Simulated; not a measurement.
# FeC2S2N2: which magnetic order is lowest

Does FeC2S2N2 prefer parallel or opposed moments?

Program: an electronic-structure code. Level of theory: PBEsol with U = 4.5 eV on Fe d; plane-wave spin-polarised DFT, collinear, default PAW files, self-consistent single point. Results are calculated unless marked as measured.

## (1) Set-up

It takes space group C2/m (No. 12, monoclinic). Conventional cell: a = 10.630 Å, b = 3.742 Å, c = 6.168 Å, α = 90.00°, β = 105.04°, γ = 90.00°. Fe has 2 N at 2.06 Å and 4 S at 2.57 Å nearest. C has 1 N at 1.18 Å and 1 S at 1.67 Å nearest. S has 1 C at 1.67 Å and 2 Fe at 2.57 Å nearest. N has 1 C at 1.18 Å and 1 Fe at 2.06 Å nearest. Farther neighbours and most contacts between anions are not listed.

## (2) Order 1, typed as ferro +

The density is converged from the given moments; the state reached depends on that start.

All moments start parallel, the simplest order.

input.yaml reads:

```yaml
crystal:
  lattice:
    - [5.315, -1.871, 0.0]
    - [5.315, 1.871, 0.0]
    - [-1.6003469016, 0.0, 5.9567704165]
  atoms:
    - { symbol: Fe, position: [0.0, 0.0, 0.0], spin: 4.0 }
    - { symbol: C, position: [0.75861, 0.75861, 0.222] }
    - { symbol: C, position: [0.24139, 0.24139, 0.778] }
    - { symbol: S, position: [0.6103, 0.6103, 0.2668] }
    - { symbol: S, position: [0.3897, 0.3897, 0.7332] }
    - { symbol: "N", position: [0.85963, 0.85963, 0.17658] }
    - { symbol: "N", position: [0.14037, 0.14037, 0.82342] }
magnetization:
  spin_polarized: true
kpoints:
  mp_grid: { grid: [8, 8, 6] }
hamiltonian:
  xc: pbesol
  hubbard:
    sites: [{ species: Fe, l: d, u_eff: 4.5 }]
    projectors: ortho-atomic
scf:
  occupations: { method: fermi_dirac, width: 0.05 }
checkpoint:
  write: ground.run
  compress: false
  write_wavefunctions: false
  write_every: 100000
```

Run with:

```sh
$ dft run input.yaml --threads 4 --pin off --max-ram 8192MiB --backend cpu --events-out ev --progress --plain --runs-dir out
```

Numbers of over 12 decimals in the logs are rounded to 6 here.

Log:

```text
Engine: dft, x86_64-unknown-linux-gnu
Pseudopotentials: kind: paw
Pseudopotential: Fe, paw, valence charge 16, recommended cutoff 420 eV (normal), Fe.paw
Pseudopotential: C, paw, valence charge 4, recommended cutoff 420 eV (normal), C.paw
Pseudopotential: S, paw, valence charge 6, recommended cutoff 420 eV (normal), S.paw
Pseudopotential: N, paw, valence charge 5, recommended cutoff 420 eV (normal), N.paw
Functional definition: PBEsol
  exchange = pbesol_x
  correlation = pbesol_c
Crystal: 7 atoms, lattice volume = 118.473 Å³
Basis set: ecut = 420 eV, 2311 PW (Γ)
Bands: 32, of which v1, the nominal top of the filled ones, is band 23 counted from 1 (22 counted from 0)
Symmetry: 4 space group operations
Space group: C2/m (ITA 12), of the structure as read, at distance tolerance 4.9e-5 Å
Magnetic group: BNS 12.58 (UNI 65), of the structure as read, at distance tolerance 4.9e-5 Å
k-points: 114 of 384
Non-local potential: Fe, projectors of the file, l = 0: 3, l = 1: 2, l = 2: 3, l = 3: 1
Non-local potential: C, projectors of the file, l = 0: 2, l = 1: 2, l = 2: 1
Non-local potential: S, projectors of the file, l = 0: 2, l = 1: 2, l = 2: 2
Non-local potential: N, projectors of the file, l = 0: 2, l = 1: 2, l = 2: 1
PAW form: soft (Blöchl's): semilocal exchange-correlation on the pseudo side does not see the compensation charge
PAW frozen core: Fe, regenerated for the run's functional, and the local potential with it (the file was generated under x = pbe(κ = 0.804, μ = 0.219515), c = pbe(β = 0.066725))
PAW frozen core: C, regenerated for the run's functional, and the local potential with it (the file was generated under x = pbe(κ = 0.804, μ = 0.219515), c = pbe(β = 0.066725))
PAW frozen core: S, regenerated for the run's functional, and the local potential with it (the file was generated under x = pbe(κ = 0.804, μ = 0.219515), c = pbe(β = 0.066725))
PAW frozen core: N, regenerated for the run's functional, and the local potential with it (the file was generated under x = pbe(κ = 0.804, μ = 0.219515), c = pbe(β = 0.066725))
PAW one-centre angular grid: Fe, 590 points (default); XC on 64 Gauss nodes
PAW one-centre angular grid: C, 110 points (default); XC on 64 Gauss nodes
PAW one-centre angular grid: S, 110 points (default); XC on 64 Gauss nodes
PAW one-centre angular grid: N, 110 points (default); XC on 64 Gauss nodes
Initial density: superposition of atomic densities (chi_scale 0.1, normalization cell, long waves kept (reshape's long-wave potential 0.19 eV rms))
Starting moments: Σ|m| = 4 μB on 1 of 7 sites
Initial wavefunctions: pseudopotential atomic-orbital guess
Functional: x = pbesol(κ = 0.804, μ = 0.123457), c = pbesol(β = 0.046)
SCF iter   1: F=—  HF=-7471.308385 eV  |F-HF|=—  |Δ(HF+E_count)|=         —  Δρ=2.23e-1 (↑4.91e-2 ↓2.23e-1)  dr2=1.01e2  dr2_m=9.99e0  M=1.300 μB ∫|m|=1.396 μB  β_m=0.30  ethr=3.10e-3  ⟨swp⟩=6.9  Hψ=35098  notcnv=0
preconditioner: auto → Kerker (q_TF=auto, 2.330 Å⁻¹)  [metal: Δε(μ)=0.003 eV  Ē_g=11.403 eV  σ=0.050 eV  W_gap=0.01  n_scr=24 (ndim 8)  ℏωp=21.0 eV  f_vac=0.036  D(μ)=2.15/eV (n_scr^D=12)]
spin=Collinear: Kerker preconditioning applied to the charge; magnetization (m = ρ↑ − ρ↓) channel mixes plain (no charge-response kernel on spin).
SCF iter   2: F=—  HF=-7467.500702 eV  |F-HF|=—  |Δ(HF+E_count)|=    3.81e0  Δρ=8.70e-2 (↑4.84e-2 ↓8.70e-2)  dr2=1.32e1  dr2_m=8.69e-1  M=4.000 μB ∫|m|=4.176 μB  β_m=1.00  ethr=3.10e-3  ⟨swp⟩=4.0  Hψ=20294  notcnv=0  defer=282
SCF iter   3: F=—  HF=-7465.182328 eV  |F-HF|=—  |Δ(HF+E_count)|=    2.32e0  Δρ=3.34e-2 (↑2.98e-2 ↓3.34e-2)  dr2=3.18e0  dr2_m=3.14e-2  M=4.000 μB ∫|m|=4.127 μB  β_m=0.30  ethr=3.10e-3  ⟨swp⟩=3.1  Hψ=17064  notcnv=0  defer=291
SCF iter   4: F=—  HF=-7465.260359 eV  |F-HF|=—  |Δ(HF+E_count)|=   7.80e-2  Δρ=3.55e-2 (↑1.96e-2 ↓3.55e-2)  dr2=3.29e0  dr2_m=1.79e-1  M=3.942 μB ∫|m|=3.979 μB  β_m=0.30  ethr=3.10e-3  ⟨swp⟩=3.3  Hψ=17298  notcnv=0  defer=395
SCF iter   5: F=—  HF=-7465.071084 eV  |F-HF|=—  |Δ(HF+E_count)|=   1.89e-1  Δρ=1.69e-2 (↑6.05e-3 ↓1.69e-2)  dr2=1.98e-1  dr2_m=1.15e-1  M=4.000 μB ∫|m|=4.079 μB  β_m=1.00  ethr=3.10e-3  ⟨swp⟩=2.7  Hψ=16227  notcnv=0  defer=358
SCF iter   6: F=—  HF=-7465.356511 eV  |F-HF|=—  |Δ(HF+E_count)|=   2.85e-1  Δρ=5.86e-3 (↑4.91e-3 ↓5.86e-3)  dr2=9.43e-2  dr2_m=1.32e-3  M=4.000 μB ∫|m|=4.070 μB  β_m=1.00  ethr=4.31e-4  ⟨swp⟩=2.6  Hψ=13843  notcnv=0  defer=352
SCF iter   7: F=—  HF=-7465.541972 eV  |F-HF|=—  |Δ(HF+E_count)|=   1.85e-1  Δρ=2.58e-3 (↑2.30e-3 ↓2.58e-3)  dr2=2.77e-2  dr2_m=6.50e-4  M=4.000 μB ∫|m|=4.053 μB  β_m=0.30  ethr=2.05e-4  ⟨swp⟩=2.2  Hψ=13934  notcnv=0  defer=352
Mixer restart at iter 7: flushing history
spin-set hold released at iteration 7 (site moments contracting): the magnetisation degrees of freedom join the quasi-Newton model from the next iteration; the mixer history was flushed
SCF iter   8: F=—  HF=-7465.647758 eV  |F-HF|=—  |Δ(HF+E_count)|=   1.06e-1  Δρ=1.97e-3 (↑1.34e-3 ↓1.97e-3)  dr2=1.41e-2  dr2_m=7.21e-4  M=4.000 μB ∫|m|=4.049 μB  β_m=0.65  ethr=6.02e-5  ⟨swp⟩=1.9  Hψ=10173  notcnv=0  defer=348
SCF iter   9: F=—  HF=-7465.775647 eV  |F-HF|=—  |Δ(HF+E_count)|=   1.28e-1  Δρ=1.84e-3 (↑1.82e-3 ↓1.84e-3)  dr2=1.08e-2  dr2_m=4.97e-4  M=4.000 μB ∫|m|=4.034 μB  β_m=0.60  ethr=3.07e-5  ⟨swp⟩=2.1  Hψ=13864  notcnv=0  defer=348
[...]
SCF iter  15: F=—  HF=-7465.782263 eV  |F-HF|=—  |Δ(HF+E_count)|=   7.55e-5  Δρ=6.06e-5 (↑4.94e-5 ↓6.06e-5)  dr2=3.10e-5  dr2_m=2.62e-7  M=4.000 μB ∫|m|=4.031 μB  β_m=0.99  ethr=1.05e-7  ⟨swp⟩=2.0  Hψ=12318  notcnv=0  defer=368
SCF iter  16: F=—  HF=-7465.782266 eV  |F-HF|=—  |Δ(HF+E_count)|=   2.11e-6  Δρ=2.20e-5 (↑1.38e-5 ↓2.20e-5)  dr2=2.14e-6  dr2_m=7.21e-8  M=4.000 μB ∫|m|=4.031 μB  β_m=1.00  ethr=6.74e-8  ⟨swp⟩=2.0  Hψ=10034  notcnv=0  defer=364
SCF iter  17: F=—  HF=-7465.782266 eV  |F-HF|=—  |Δ(HF+E_count)|=   7.01e-7  Δρ=1.19e-5 (↑9.97e-6 ↓1.19e-5)  dr2=8.85e-7  dr2_m=6.56e-9  M=4.000 μB ∫|m|=4.031 μB  β_m=1.00  ethr=4.65e-9  ⟨swp⟩=2.4  Hψ=12058  notcnv=0  defer=364
SCF iter  18: F=—  HF=-7465.782266 eV  |F-HF|=—  |Δ(HF+E_count)|=   1.22e-7  Δρ=9.72e-6 (↑9.72e-6 ↓9.18e-6)  dr2=4.19e-7  dr2_m=3.46e-9  M=4.000 μB ∫|m|=4.031 μB  β_m=0.96  ethr=1.92e-9  ⟨swp⟩=2.0  Hψ=12158  notcnv=0  defer=364
SCF iter  19: F=-7465.782266 eV  HF=-7465.782266 eV  |F-HF|=1.17e-8  |Δ(HF+E_count)|=  4.07e-10  Δρ=2.06e-6 (↑1.81e-6 ↓2.06e-6)  dr2=4.65e-8  dr2_m=8.60e-10  M=4.000 μB ∫|m|=4.031 μB  ethr=2.17e-10  ⟨swp⟩=9.3  Hψ=28917  notcnv=0
SCF 1 converged in 19 iterations: F = -7465.782266 eV  dr2 = 4.65e-8
  greatest PAW one-centre occupation: 1.004 electrons in one spin orbital (limit 2), on the Fe atom at site 0 (counted from 0), in its partial waves of l = 1
Symmetry: 2 space group operations
k-points: 196 of 384
Initial density: read from a saved state, or passed on in memory by an earlier SCF of this step, an earlier step, the calling program or the single point that the run made first
Starting moments: Σ|m| = 4 μB on 1 of 7 sites; this step starts from the density that it was given
Initial wavefunctions: those read from a saved state, or passed on in memory by an earlier step or the calling program
iter 1 solved again at ethr=1.01e-10 eV; its pass at ethr=2.17e-6 eV (dr2=4.65e-8 eV) is discarded
SCF iter   1: F=—  HF=-7465.782266 eV  |F-HF|=—  |Δ(HF+E_count)|=         —  Δρ=2.06e-6 (↑1.81e-6 ↓2.06e-6)  dr2=4.65e-8  dr2_m=8.54e-10  M=4.000 μB ∫|m|=4.031 μB  ethr=1.01e-10  ⟨swp⟩=1.0  Hψ=61974  notcnv=0
preconditioner: auto → Resta (q_TF=auto, 2.330 Å⁻¹)  ε∞=4.5  [insulator: Δε(μ)=2.178 eV  Ē_g=11.214 eV  σ=0.050 eV  W_gap=1.00  n_scr=24 (ndim 8)  ℏωp=21.0 eV  f_vac=0.087  D(μ)=0.00/eV (n_scr^D=0)  ε∞_Penn≈4.5]
spin=Collinear: Resta preconditioning applied to the charge; magnetization (m = ρ↑ − ρ↓) channel mixes plain (no charge-response kernel on spin).
SCF iter   2: F=—  HF=-7465.781882 eV  |F-HF|=—  |Δ(HF+E_count)|=   3.84e-4  Δρ=4.18e-4 (↑3.99e-4 ↓4.18e-4)  dr2=4.26e-4  dr2_m=6.18e-6  M=4.000 μB ∫|m|=4.031 μB  ethr=2.17e-6  ⟨swp⟩=1.0  Hψ=52972  notcnv=0
SCF iter   3: F=—  HF=-7465.782266 eV  |F-HF|=—  |Δ(HF+E_count)|=   3.84e-4  Δρ=5.14e-5 (↑2.67e-5 ↓5.14e-5)  dr2=7.55e-6  dr2_m=3.26e-7  M=4.000 μB ∫|m|=4.031 μB  ethr=1.31e-6  ⟨swp⟩=1.0  Hψ=28730  notcnv=0
SCF iter   4: F=-7465.782266 eV  HF=-7465.782266 eV  |F-HF|=3.11e-8  |Δ(HF+E_count)|=   5.07e-7  Δρ=2.97e-6 (↑2.27e-6 ↓2.97e-6)  dr2=3.97e-8  dr2_m=1.48e-9  M=4.000 μB ∫|m|=4.031 μB  ethr=2.17e-10  ⟨swp⟩=2.0  Hψ=33141  notcnv=0
SCF 2 converged in 4 iterations: F = -7465.782266 eV  dr2 = 3.97e-8
an SCF along what the orbitals of the run's state read of its open shells (or to have them read: on a GPU, or by another smearing), with 2 of the crystal's symmetry operations given up (196 k-points in place of 114), reached no lower state that the run goes on to. This is no proof of a minimum
SCF converged after 19 iterations
Magnetization: 4.0000 μB (25.0000 up, 21.0000 down)
Absolute magnetization: 4.0311 μB (∫|ρ↑−ρ↓|, with the PAW one-centre terms)
Spin contamination: 0.0138 ħ² per cell (⟨S²⟩ above its minimum at these occupations)
Per-site moments (μB) at R_I (Å): [(3.328620, 0.850993), (0.0027759, 0.485934), (0.0027759, 0.485934), (0.029262, 0.688749), (0.029262, 0.688749), (0.019907, 0.485934), (0.019907, 0.485934)]
Free energy (F): -7465.782266 eV
Harris-Foulkes:  -7465.782266 eV  (|F-HF|=1.17e-8)
Internal energy: -7465.782266 eV  (E = F + TS)
E sigma→0 (E₀):  -7465.782266 eV
Fermi energy:    4.800031 eV
--- Per-component energies (eV) ---
  E_band       = -568.365526
  E_kinetic    = 980.911847
  E_local      = -5256.183885  (includes V_loc(G=0)·N_el)
  E_nonlocal   = 439.812327
  E_hartree    = 2112.708933
  E_xc         = -511.454211
  E_vxc        = -580.052838  (∫ρ·V_xc dr)
  E_hubbard    = 0.933346  (on-site DFT+U / exact-exchange correction)
  E_vhub       = -12.331636  (the Hubbard potential's part of the band-sum identity)
  E_paw        = -2944.061376  (= ΣΔE_a)
  E_vpaw       = -365.941667  (= ΣTr[D̂ρ^β])
  E_aug_tail   = 0.001043  (compensation charges beyond the density's cutoff)
  E_ewald      = -2288.851790
  E_core_change = 0.401499  (= ΣΔE_core)
  E_smearing   = -0.000000  (= −TS)
  E_closure    = -0.000000  (closes the sum)
  Σ components = -7465.782266   (vs F -7465.782266, Δ=0.00e0)
Occupation matrices written to <dir>
```

Run time: 35 s. Hardware: 4 threads of Intel Xeon 6975P-C (Granite Rapids), shared host; peak memory 3.3 GiB.

Reading the cycles: dr2 is the Hartree energy of the density residual (eV), the measure of convergence; HF is the Harris–Foulkes estimate of the energy, which meets the free energy F at convergence.

Site moment by atom:

| atom | site moment (μB) |
| --- | --- |
| Fe1 | 3.33 |
| C2 | 0.00 |
| C3 | 0.00 |
| S4 | 0.03 |
| S5 | 0.03 |
| N6 | 0.02 |
| N7 | 0.02 |

The run ends ferromagnetic, with moments up to 3.33 μB.

## (3) Order 2, typed as antiferro q=(0,1/2,0) +−

Wavevectors q are in fractions of the reciprocal vectors of the first cell as typed.

Now an order with opposed moments, at the same cutoff and smearing.

The shells start from the occupation matrices of the lowest run so far, in the hope that the orders share one orbital state.

This order needs a doubled cell of 14 atoms.

input.yaml reads:

```yaml
crystal:
  lattice:
    - [5.315, -1.871, 0.0]
    - [10.63, 3.742, 0.0]
    - [-1.6003469016, 0.0, 5.9567704165]
  atoms:
    - { symbol: Fe, position: [0.0, 0.0, 0.0], spin: 4.0 }
    - { symbol: Fe, position: [0.0, 0.5, 0.0], spin: -4.0 }
    - { symbol: C, position: [0.75861, 0.379305, 0.222] }
    - { symbol: C, position: [0.75861, 0.879305, 0.222] }
    - { symbol: C, position: [0.24139, 0.120695, 0.778] }
    - { symbol: C, position: [0.24139, 0.620695, 0.778] }
    - { symbol: S, position: [0.6103, 0.30515, 0.2668] }
    - { symbol: S, position: [0.6103, 0.80515, 0.2668] }
    - { symbol: S, position: [0.3897, 0.19485, 0.7332] }
    - { symbol: S, position: [0.3897, 0.69485, 0.7332] }
    - { symbol: "N", position: [0.85963, 0.429815, 0.17658] }
    - { symbol: "N", position: [0.85963, 0.929815, 0.17658] }
    - { symbol: "N", position: [0.14037, 0.070185, 0.82342] }
    - { symbol: "N", position: [0.14037, 0.570185, 0.82342] }
magnetization:
  spin_polarized: true
kpoints:
  mp_grid: { grid: [8, 4, 6] }
hamiltonian:
  xc: pbesol
  hubbard:
    occupation_matrices:
      a0_more:
        matrix:
          - [0.9955, 0.0007, 0.0, 0.0038, 0.0]
          - [0.0007, 0.9924, 0.0, -0.0053, 0.0]
          - [0.0, 0.0, 0.9914, 0.0, -0.0039]
          - [0.0038, -0.0053, 0.0, 0.989, 0.0]
          - [0.0, 0.0, -0.0039, 0.0, 0.9898]
      a0_less:
        matrix:
          - [0.0357, -0.0164, 0.0, -0.0135, 0.0]
          - [-0.0164, 0.108, 0.0, 0.0678, 0.0]
          - [0.0, 0.0, 0.3451, 0.0, 0.3251]
          - [-0.0135, 0.0678, 0.0, 0.0763, 0.0]
          - [0.0, 0.0, 0.3251, 0.0, 0.7872]
    sites:
      - { site: 0, l: d, u_eff: 4.5, starting_ns: [{ spin: up, occupation_matrix: a0_more }, { spin: down, occupation_matrix: a0_less }] }
      - { site: 1, l: d, u_eff: 4.5, starting_ns: [{ spin: up, occupation_matrix: a0_less }, { spin: down, occupation_matrix: a0_more }] }
    projectors: ortho-atomic
scf:
  occupations: { method: fermi_dirac, width: 0.05 }
  lower_state_search: "off"
checkpoint:
  write: ground.run
  compress: false
  write_wavefunctions: false
  write_every: 100000
```

Log:

```text
[...]
Crystal: 14 atoms, lattice volume = 236.945 Å³
Basis set: ecut = 420 eV, 4627 PW (Γ)
Bands: 64, of which v1, the nominal top of the filled ones, is band 46 counted from 1 (45 counted from 0)
Symmetry: 2 space group operations
[...]
k-points: 100 of 192
[...]
Starting moments: Σ|m| = 8 μB on 2 of 14 sites
Starting magnetic order: antiferromagnet; a translation exchanges its spin sublattices: spin-degenerate at every k-point
[...]
SCF iter   1: F=—  HF=-14942.658987 eV  |F-HF|=—  |Δ(HF+E_count)|=         —  Δρ=1.44e-1 (↑1.44e-1 ↓1.44e-1)  dr2=1.67e2  dr2_m=1.51e1  M=0.000 μB ∫|m|=3.286 μB  β_m=0.30  ethr=3.10e-3  ⟨swp⟩=5.9  Hψ=27046  notcnv=0  defer=159
[...]
SCF iter  39: F=—  HF=-14931.585334 eV  |F-HF|=—  |Δ(HF+E_count)|=   2.93e-4  Δρ=4.47e-5 (↑4.47e-5 ↓4.47e-5)  dr2=2.36e-6  dr2_m=2.19e-6  M=0.000 μB ∫|m|=7.738 μB  ethr=2.77e-9  ⟨swp⟩=1.0  Hψ=23803  notcnv=0
[...]
iteration 39: the SCF's residuals had fallen too slowly under its mixing. It goes on by minimising its free energy, and can end on another state than longer mixing would; under `scf.algorithm: density_mixing` no SCF does so, but by `scf.convergence.dm_fallback`
SCF iter  40: F=—  HF=-14931.585461 eV  |F-HF|=—  |Δ(HF+E_count)|=   1.28e-4  Δρ=4.12e-5 (↑4.12e-5 ↓4.12e-5)  dr2=4.31e-6  dr2_m=1.49e-6  M=0.000 μB ∫|m|=7.738 μB  ethr=2.56e-9  ⟨swp⟩=3.7  Hψ=35610  notcnv=0
[...]
SCF iter  50: F=-14931.619447 eV  HF=-14931.619447 eV  |F-HF|=2.85e-9  |Δ(HF+E_count)|=  3.09e-11  Δρ=7.90e-7 (↑7.90e-7 ↓7.90e-7)  dr2=3.07e-9  dr2_m=3.70e-10  M=0.000 μB ∫|m|=7.751 μB  ethr=3.36e-12  ⟨swp⟩=1.0  Hψ=22034  notcnv=0
WARN: hamiltonian.hubbard: on 2 of 4 specified blocks the occupation matrix of this SCF's result fails the test of the specified filling. At site 0 ↓ (sites count from 0 in the list of atoms of the cell that this SCF solves) the least filled combination of the orbitals specified full has occupation 0.203, and the fullest combination of the orbitals specified empty has occupation 0.801; the filling counts as kept wher [...]
SCF 1 converged in 50 iterations: F = -14931.619447 eV  dr2 = 3.07e-9
[...]
SCF converged after 50 iterations
Stability not told: the SCF's own minimisation came to no verdict on its close; the lowest value that the minimisation read is 2.4e-2 (residual 1.6e-3): no lower mode is shown, and none is ruled out
Magnetization: 0.0000 μB (46.0000 up, 46.0000 down)
Absolute magnetization: 7.7530 μB (∫|ρ↑−ρ↓|, with the PAW one-centre terms)
[...]
Per-site moments (μB) at R_I (Å): [(3.314511, 0.850993), (-3.314511, 0.850993), (-0.00668826, 0.485934), (0.00668826, 0.485934), (0.00668826, 0.485934), (-0.00668826, 0.485934), (-0.00438146, 0.688749), (0.00438146, 0.688749), (0.00438146, 0.688749), (-0.00438146, 0.688749), (-0.00501166, 0.485934), (0.00501166, 0.485934), (0.00501166, 0.485934), (-0.00501166, 0.485934)]
Free energy (F): -14931.619447 eV
[...]
Internal energy: -14931.619447 eV  (E = F + TS)
E sigma→0 (E₀):  -14931.619447 eV
Fermi energy:    4.771420 eV
[...]
--- Specified on-site occupations, and those of the state reported ---
  electrons in the specified blocks: 12.6208 specified, 12.6378 found
  site 0 (l=d) ↓: largest change of an orbital's occupation 0.8608; electrons 1.3523 specified, 1.3612 found; spectral distance 0.0299
  site 1 (l=d) ↑: largest change of an orbital's occupation 0.8608; electrons 1.3523 specified, 1.3612 found; spectral distance 0.0299
[...]
--- Band table (eV; the first three rows and the last of 200) ---
  k-point 0 ↑: bands = [... 42 lower, 2.3727, 2.5993, 3.0318, 3.5349, 6.0703, 6.4861, 6.8174, 7.3540, ... 14 higher]
  k-point 1 ↑: bands = [... 42 lower, 2.3451, 2.5921, 3.0482, 3.5253, 6.0637, 6.5337, 6.8602, 7.3183, ... 14 higher]
  k-point 2 ↑: bands = [... 42 lower, 2.3380, 2.5669, 3.0675, 3.4991, 6.0390, 6.5828, 6.9653, 7.2686, ... 14 higher]
  k-point 99 ↓: bands = [... 42 lower, 2.6886, 2.8804, 3.0063, 3.2471, 5.9407, 6.5566, 6.9682, 7.1697, ... 14 higher]
Occupation matrices written to <dir>
```

The job ended after 4.6 min (4 threads; peak memory 4.4 GiB).

Site moment by atom:

| atom | site moment (μB) |
| --- | --- |
| Fe1 | 3.31 |
| Fe2 | -3.31 |
| C3 | -0.01 |
| C4 | 0.01 |
| C5 | 0.01 |
| C6 | -0.01 |
| S7 | 0.00 |
| S8 | 0.00 |
| S9 | 0.00 |
| S10 | 0.00 |
| N11 | -0.01 |
| N12 | 0.01 |
| N13 | 0.01 |
| N14 | -0.01 |

The program warns that the typed orbital occupations were not kept in this run.

The run ends antiferromagnetic, with moments up to 3.31 μB, 3.92 meV an atom below the first run in free energy.

(Continued in part 2 of 3.)

[Logs and program files are shortened in this print: banners, set-up blocks, solver, clock and traceback lines can be left out without a mark of their own.]

[Logs are printed without paths, hosts, clocks, repeated set-up lines and the standing remarks that a program may print on its own settings, such as how far it seeks lower states.]

[Hosts, paths, dates, database ids (printed as entryN), source tags and the programs' standing remarks are cut or masked in the printed files.]

[Where a cell is said to come from a database of computed structures, the database is the Materials Project.]
